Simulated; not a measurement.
**Structural relaxation of SnP3(010) slab with F (97 atoms)**

How does SnP3(010) slab with F (97 atoms) relax, and what do bonds, charges and levels look like afterwards?

Method: Kohn-Sham DFT, PBE+D4, PAW (set soft_2), plane waves.

Most raw output is cut from this account.

### 1. The structure

The cell holds 97 atoms: 24 Sn, 72 P and 1 F. Its edges and angles: a = 14.757 Å, b = 10.512 Å, c = 28.602 Å, α = 90.0°, β = 90.0°, γ = 90.0°. It derives from SnP3 (R-3m, COD entry). R-3m (COD entry) SnP3 (cell 7.378, 7.378, 10.51, 90, 90, 120), (010) slab of 2 repeat layers, 2 x 1 surface cells, 16 Å of vacuum; 1 F on top sites; displaced by a Gaussian of 0.03 Å. Regions: slab, 96 atoms (24 Sn and 72 P); F adsorbates, 1 atom (1 F). Vacuum lies along c.

Before any run, some limits are plain. The electron count is odd and the run has no spin polarisation, so levels at the top are partly filled by construction. Only the Γ point is sampled, in a cell whose shortest periodic width is 11 Å.

### 2. Single point at the start

The forces at the start show how far the geometry lies from a minimum of this functional.

input.yaml

```yaml
crystal:
  lattice:
    - [14.757, 0.0, 0.0]
    - [0.0, 10.5125, 0.0]
    - [0.0, 0.0, 28.60232]
  atoms:
    - { symbol: Sn, position: [0.49989, 0.07668, 0.42829] }
    - { symbol: Sn, position: [0.2447, 0.92565, 0.35372] }
    - { symbol: Sn, position: [0.49412, 0.74334, 0.28131] }
    - { symbol: Sn, position: [0.49492, 0.59203, 0.42719] }
    - { symbol: Sn, position: [0.24323, 0.41004, 0.35306] }
    - { symbol: Sn, position: [0.49865, 0.2571, 0.27822] }
    - { symbol: P, position: [0.13186, 0.71781, 0.38793] }
    - { symbol: P, position: [0.2468, 0.72044, 0.2867] }
    - { symbol: P, position: [0.36056, 0.71964, 0.38881] }
    - { symbol: P, position: [0.11259, 0.28734, 0.39406] }
    - { symbol: P, position: [0.38294, 0.27951, 0.39421] }
    - { symbol: P, position: [0.49777, 0.28807, 0.49805] }
    - { symbol: P, position: [0.38176, 0.38015, 0.46229] }
    - { symbol: P, position: [0.49651, 0.38604, 0.36177] }
    - { symbol: P, position: [0.10839, 0.38112, 0.46185] }
    - { symbol: P, position: [0.3581, 0.94732, 0.46857] }
    - { symbol: P, position: [0.13003, 0.95487, 0.46931] }
    - { symbol: P, position: [0.49652, 0.95104, 0.34577] }
    - { symbol: P, position: [0.38, 0.05376, 0.31401] }
    - { symbol: P, position: [0.24586, 0.05118, 0.43383] }
    - { symbol: P, position: [0.11036, 0.05224, 0.31453] }
    - { symbol: P, position: [0.36695, 0.61688, 0.31916] }
    - { symbol: P, position: [0.13106, 0.61318, 0.31931] }
    - { symbol: P, position: [0.24989, 0.61161, 0.42186] }
    - { symbol: Sn, position: [0.24596, 0.08006, 0.6511] }
    - { symbol: Sn, position: [0.49728, 0.92771, 0.57826] }
    - { symbol: Sn, position: [0.24684, 0.74477, 0.50149] }
    - { symbol: Sn, position: [0.24313, 0.59409, 0.65132] }
    - { symbol: Sn, position: [0.49413, 0.41304, 0.57828] }
    - { symbol: Sn, position: [0.2472, 0.2578, 0.50239] }
    - { symbol: P, position: [0.38656, 0.71355, 0.61221] }
    - { symbol: P, position: [0.49646, 0.71802, 0.51028] }
    - { symbol: P, position: [0.11289, 0.71882, 0.61281] }
    - { symbol: P, position: [0.36094, 0.28538, 0.61861] }
    - { symbol: P, position: [0.13255, 0.27885, 0.62022] }
    - { symbol: P, position: [0.24543, 0.28334, 0.72036] }
    - { symbol: P, position: [0.13043, 0.37905, 0.68474] }
    - { symbol: P, position: [0.24747, 0.38257, 0.58222] }
    - { symbol: P, position: [0.35874, 0.38337, 0.68656] }
    - { symbol: P, position: [0.1118, 0.95251, 0.69321] }
    - { symbol: P, position: [0.38167, 0.94814, 0.69367] }
    - { symbol: P, position: [0.24228, 0.95635, 0.57115] }
    - { symbol: P, position: [0.12553, 0.0537, 0.53683] }
    - { symbol: P, position: [0.49642, 0.04576, 0.65809] }
    - { symbol: P, position: [0.35867, 0.04999, 0.53817] }
    - { symbol: P, position: [0.11185, 0.61661, 0.54311] }
    - { symbol: P, position: [0.38525, 0.61966, 0.54255] }
    - { symbol: P, position: [0.49502, 0.62101, 0.6448] }
    - { symbol: Sn, position: [0.99653, 0.07662, 0.42892] }
    - { symbol: Sn, position: [0.74754, 0.92466, 0.35608] }
    - { symbol: Sn, position: [0.00103, 0.74035, 0.27918] }
    - { symbol: Sn, position: [0.99589, 0.58781, 0.42866] }
    - { symbol: Sn, position: [0.74905, 0.4123, 0.35391] }
    - { symbol: Sn, position: [0.99505, 0.2557, 0.2783] }
    - { symbol: P, position: [0.6321, 0.7191, 0.38745] }
    - { symbol: P, position: [0.74676, 0.71426, 0.28602] }
    - { symbol: P, position: [0.85858, 0.72139, 0.38843] }
    - { symbol: P, position: [0.61132, 0.27692, 0.39315] }
    - { symbol: P, position: [0.88459, 0.28265, 0.39433] }
    - { symbol: P, position: [0.99648, 0.27709, 0.49625] }
    - { symbol: P, position: [0.88363, 0.38491, 0.4631] }
    - { symbol: P, position: [0.99727, 0.38141, 0.35981] }
    - { symbol: P, position: [0.61041, 0.38421, 0.46297] }
    - { symbol: P, position: [0.85898, 0.95057, 0.46734] }
    - { symbol: P, position: [0.63298, 0.94939, 0.4687] }
    - { symbol: P, position: [0.99681, 0.94793, 0.3458] }
    - { symbol: P, position: [0.87833, 0.05439, 0.31266] }
    - { symbol: P, position: [0.74615, 0.05244, 0.43546] }
    - { symbol: P, position: [0.60936, 0.05345, 0.31285] }
    - { symbol: P, position: [0.86044, 0.6117, 0.32038] }
    - { symbol: P, position: [0.62937, 0.6165, 0.32118] }
    - { symbol: P, position: [0.74186, 0.61598, 0.42356] }
    - { symbol: Sn, position: [0.74433, 0.07135, 0.65205] }
    - { symbol: Sn, position: [0.99518, 0.91855, 0.57742] }
    - { symbol: Sn, position: [0.74602, 0.73612, 0.5027] }
    - { symbol: Sn, position: [0.74577, 0.59311, 0.65343] }
    - { symbol: Sn, position: [0.99359, 0.41037, 0.57809] }
    - { symbol: Sn, position: [0.74743, 0.25506, 0.50347] }
    [... 13 atom lines left out ...]
    - { symbol: P, position: [0.99548, 0.05144, 0.65812] }
    - { symbol: P, position: [0.86139, 0.0493, 0.53788] }
    - { symbol: P, position: [0.61082, 0.6195, 0.54459] }
    - { symbol: P, position: [0.88386, 0.61319, 0.54399] }
    - { symbol: P, position: [0.99735, 0.6078, 0.6451] }
    - { symbol: F, position: [0.11275, 0.71904, 0.67026] }
kpoints:
  mp_grid: { grid: [1, 1, 1] }
hamiltonian:
  xc: pbe
  dispersion: d4
scf:
  occupations: { method: fermi_dirac, width: 0.025 }
output:
  forces: true
  populations: intrinsic
  dos:
    method: { smearing: { sigma: 0.15 } }
    de: 0.1
    projected: { site_lists: { F: [F], P: [P], Sn: [Sn], F_adsorbates: [96] } }
  eigenvalues: true
```

Command:

```
dft run input.yaml --threads 8 --pin off --max-ram 15872MiB --backend cpu --events-out ev --progress --plain --runs-dir out
```

Elapsed: 40 s, on 8 threads of Arm Neoverse V2, shared host; peak memory 5.4 GiB.

Numbers from this run:

* free energy: -199815.6418 eV
* free energy per atom: -2059.9551 eV/atom
* SCF cycles: 11
* r.m.s. force component: 0.6158 eV/Å
* longest force: 5.694 eV/Å
* Fermi energy: 1.277 eV
* levels partly filled by over 2 per cent: 3

The r.m.s. force component of 0.62 eV/Å sets the starting point.

Length of the force by element:

| element | coordination | atoms | mean length of the force (eV/Å) | spread | least | most |
| --- | --- | --- | --- | --- | --- | --- |
| F | all | 1 | 5.69 | 0 | 5.69 | 5.69 |
| P | all | 72 | 0.778 | 0.510 | 0.185 | 3.17 |
| Sn | all | 24 | 0.682 | 0.428 | 0.160 | 1.79 |

### 3. Relaxation

The atoms are relaxed in the fixed cell, aiming at the force tolerance of the input.

input.yaml, the sections that differ from step 2:

```yaml
output:
  forces: true
relax:
  f_tol: 0.03
  max_steps: 100
# crystal, kpoints, hamiltonian, scf: as in step 2
```

It took 6.3 min on 8 threads; peak memory 5.3 GiB.

The program notes that the dispersion model switches parameters near this geometry. Further notices: relaxed geometry near dispersion switch.

Relaxation path:

| step | energy less that of the first step (eV) | largest force component (eV/Å) |
| --- | --- | --- |
| 1 | 0.0000 | 5.3484 |
| 2 | -3.4452 | 2.7102 |
| 3 | -4.6570 | 0.9206 |
| 4 | -5.1216 | 0.2953 |
| 5 | -5.3869 | 0.1698 |
| 6 | -5.5265 | 0.2405 |
| 7 | -5.6639 | 0.3139 |
| 8 | -5.7966 | 0.4011 |
| 9 | -5.8833 | 0.6510 |
| 10 | -6.4277 | 1.2297 |
| 11 | -6.7934 | 0.7631 |
| 12 | -6.9506 | 0.5423 |
| 13 | -7.0403 | 0.2080 |
| 14 | -7.0898 | 0.1701 |
| 15 | -7.0922 | 0.5216 |
| 16 | -7.1103 | 0.0570 |
| 17 | -7.1103 | 0.0571 |
| 18 | -7.0547 | 0.2679 |
| 19 | -7.1155 | 0.0497 |
| 20 | -7.1161 | 0.0545 |
| 21 | -7.1170 | 0.0166 |
| 22 | -7.1170 | 0.0166 |

Relaxation step 18 was tried and not accepted.

The atoms that moved most (Å):

| atom | dx | dy | dz | length |
| --- | --- | --- | --- | --- |
| F97 | -0.135 | 1.084 | 1.043 | 1.510 |
| P41 | -0.043 | -0.820 | -0.547 | 0.987 |
| P88 | -0.072 | -0.800 | -0.396 | 0.896 |
| P89 | -0.040 | -0.513 | -0.291 | 0.591 |
| P36 | 0.195 | -0.462 | -0.313 | 0.591 |
| Sn28 | -0.026 | -0.575 | 0.005 | 0.576 |
| Sn51 | -0.067 | 0.565 | -0.041 | 0.570 |
| Sn3 | 0.040 | 0.558 | -0.074 | 0.565 |

The relaxation changed the energy by -73.4 meV/atom, and atoms moved by 0.34 Å r.m.s., 1.5 Å at most.

### 4. Structure statistics after relaxation

Bonds before and after, by the cutoffs listed below:

| pair | bonds before | bonds after | mean before (Å) | mean after (Å) | spread before (Å) | spread after (Å) |
| --- | --- | --- | --- | --- | --- | --- |
| P-P | 68 | 70 | 2.222 | 2.225 | 0.041 | 0.042 |
| P-Sn | 128 | 120 | 2.797 | 2.776 | 0.132 | 0.157 |
| P-F | 1 | 1 | 1.643 | 1.650 | 0.000 | 0.000 |

Normalised to the volume that the atoms fill. Pair distribution functions g(r), in bins of 0.2 Å:

| r (Å) | total | P-P | P-Sn | P-F | Sn-Sn | Sn-F | F-F |
| --- | --- | --- | --- | --- | --- | --- | --- |
| 1.60 | 0.07 | 0.00 | 0.00 | 4.38 | 0.00 | 0.00 | 0.00 |
| 1.80 | 0.00 | 0.00 | 0.00 | 0.00 | 0.00 | 0.00 | 0.00 |
| 2.00 | 0.00 | 0.00 | 0.00 | 0.00 | 0.00 | 0.00 | 0.00 |
| 2.20 | 2.49 | 4.53 | 0.00 | 0.00 | 0.00 | 0.00 | 0.00 |
| 2.40 | 0.17 | 0.31 | 0.00 | 0.00 | 0.00 | 0.00 | 0.00 |
| 2.60 | 1.42 | 0.00 | 3.88 | 0.00 | 0.00 | 0.00 | 0.00 |
| 2.80 | 0.93 | 0.04 | 2.46 | 0.00 | 0.00 | 0.00 | 0.00 |
| 3.00 | 0.53 | 0.04 | 1.34 | 1.34 | 0.00 | 0.00 | 0.00 |
| 3.20 | 0.64 | 0.69 | 0.65 | 1.26 | 0.00 | 0.00 | 0.00 |
| 3.40 | 1.49 | 2.32 | 0.45 | 2.13 | 0.00 | 3.15 | 0.00 |
| 3.60 | 1.07 | 0.63 | 1.96 | 0.00 | 0.00 | 0.00 | 0.00 |
| 3.80 | 1.64 | 0.49 | 3.71 | 0.00 | 0.00 | 0.00 | 0.00 |
| 4.00 | 1.47 | 2.22 | 0.65 | 0.00 | 0.00 | 2.40 | 0.00 |
| 4.20 | 1.09 | 1.50 | 0.66 | 0.70 | 0.00 | 2.12 | 0.00 |
| 4.40 | 0.70 | 0.60 | 0.64 | 0.65 | 2.05 | 0.00 | 0.00 |
| 4.60 | 1.07 | 1.31 | 0.17 | 0.56 | 4.53 | 0.00 | 0.00 |
| 4.80 | 0.37 | 0.43 | 0.09 | 0.00 | 1.60 | 0.00 | 0.00 |
| 5.00 | 0.29 | 0.34 | 0.08 | 1.01 | 0.98 | 0.00 | 0.00 |
| 5.20 | 0.20 | 0.20 | 0.02 | 0.92 | 1.14 | 0.00 | 0.00 |
| 5.40 | 0.60 | 0.76 | 0.05 | 0.84 | 2.41 | 0.00 | 0.00 |
| 5.60 | 1.19 | 1.08 | 1.21 | 0.40 | 2.27 | 0.00 | 0.00 |
| 5.80 | 1.45 | 1.89 | 0.96 | 0.00 | 0.91 | 0.00 | 0.00 |
| 6.00 | 1.03 | 1.07 | 1.08 | 0.35 | 0.52 | 2.10 | 0.00 |
| 6.20 | 1.05 | 0.82 | 1.56 | 1.29 | 0.00 | 0.97 | 0.00 |
| 6.40 | 1.12 | 1.08 | 1.39 | 1.21 | 0.00 | 0.92 | 0.00 |
| 6.60 | 1.05 | 0.70 | 1.75 | 1.42 | 0.00 | 0.00 | 0.00 |
| 6.80 | 0.67 | 0.51 | 1.05 | 0.55 | 0.00 | 0.00 | 0.00 |
| 7.00 | 0.64 | 0.61 | 0.76 | 1.01 | 0.00 | 0.73 | 0.00 |

Bonds by pair of elements; cutoffs follow the first minimum of g(r), held within bounds set by covalent radii, and pairs that aren't listed don't count as bonded:

| pair A-B | cutoff (Å) | bonds | mean length (Å) | spread (Å) | shortest (Å) | B about A | A about B |
| --- | --- | --- | --- | --- | --- | --- | --- |
| P-P | 2.61 | 70 | 2.23 | 0.042 | 2.15 | 1.94 | 1.94 |
| P-Sn | 3.18 | 120 | 2.78 | 0.157 | 2.58 | 1.67 | 5 |
| P-F | 2 | 1 | 1.65 | 0 | 1.65 | 0.014 | 1 |

How many atoms have how many bonded neighbours:

| element | mean | 1 | 2 | 3 | 4 | 5 | 6 |
| --- | --- | --- | --- | --- | --- | --- | --- |
| F | 1 | 1 | 0 | 0 | 0 | 0 | 0 |
| P | 3.62 | 0 | 1 | 26 | 44 | 1 | 0 |
| Sn | 5 | 0 | 0 | 6 | 1 | 4 | 13 |

Bond angles, per cent of each kind in bins of 5°:

| angle (°) | P-Sn-P | P-P-Sn | P-P-P | Sn-P-Sn |
| --- | --- | --- | --- | --- |
| 60–65 | 0.4 | 0.0 | 0.0 | 0.0 |
| 65–70 | 6.6 | 0.0 | 0.0 | 0.0 |
| 70–75 | 9.3 | 0.0 | 0.0 | 0.0 |
| 75–80 | 3.1 | 0.4 | 0.0 | 0.0 |
| 80–85 | 0.4 | 1.7 | 0.0 | 0.0 |
| 85–90 | 7.7 | 8.2 | 0.0 | 0.0 |
| 90–95 | 18.5 | 29.6 | 11.4 | 0.0 |
| 95–100 | 28.2 | 40.8 | 54.3 | 0.0 |
| 100–105 | 4.6 | 15.9 | 21.4 | 0.0 |
| 105–110 | 1.5 | 3.0 | 10.0 | 0.0 |
| 110–115 | 1.2 | 0.4 | 0.0 | 0.0 |
| 115–120 | 0.0 | 0.0 | 0.0 | 0.0 |
| 120–125 | 0.0 | 0.0 | 0.0 | 0.0 |
| 125–130 | 0.0 | 0.0 | 0.0 | 0.0 |
| 130–135 | 0.0 | 0.0 | 0.0 | 0.0 |
| 135–140 | 0.0 | 0.0 | 0.0 | 0.0 |
| 140–145 | 0.8 | 0.0 | 0.0 | 0.0 |
| 145–150 | 0.4 | 0.0 | 0.0 | 4.2 |
| 150–155 | 3.1 | 0.0 | 1.4 | 6.2 |
| 155–160 | 3.1 | 0.0 | 1.4 | 31.2 |
| 160–165 | 7.0 | 0.0 | 0.0 | 35.4 |
| 165–170 | 3.1 | 0.0 | 0.0 | 22.9 |
| 170–175 | 1.2 | 0.0 | 0.0 | 0.0 |

Bond angles (no mean is given where the spread exceeds 20°):

| angle | count | mean (°) | spread (°) |
| --- | --- | --- | --- |
| P-Sn-P | 259 | - | - |
| P-P-Sn | 233 | 96.3 | 5.1 |
| P-P-P | 70 | 101 | 10.1 |
| Sn-P-Sn | 48 | 160 | 4.5 |
| F-P-P | 1 | 107 | 0 |

Bond length by coordination (bonds to H left out):

| element | coordination | atoms | mean bond length (Å) |
| --- | --- | --- | --- |
| P | 2 | 1 | 2.37 |
| P | 3 | 26 | 2.39 |
| P | 4 | 44 | 2.51 |
| P | 5 | 1 | 2.58 |
| Sn | 3 | 6 | 2.74 |
| Sn | 4 | 1 | 2.64 |
| Sn | 5 | 4 | 2.77 |
| Sn | 6 | 13 | 2.79 |

With the cutoffs above, all F atoms have 1, 61 % of P atoms have 4 and 54 % of Sn atoms have 6 bonded neighbours.

(Continued in part 2 of 2.)

[Logs are printed without paths, hosts, clocks, repeated set-up lines and the standing remarks that a program may print on its own settings, such as how far it seeks lower states.]

[Hosts, paths, dates, database ids (printed as entryN), source tags and the programs' standing remarks are cut or masked in the printed files.]
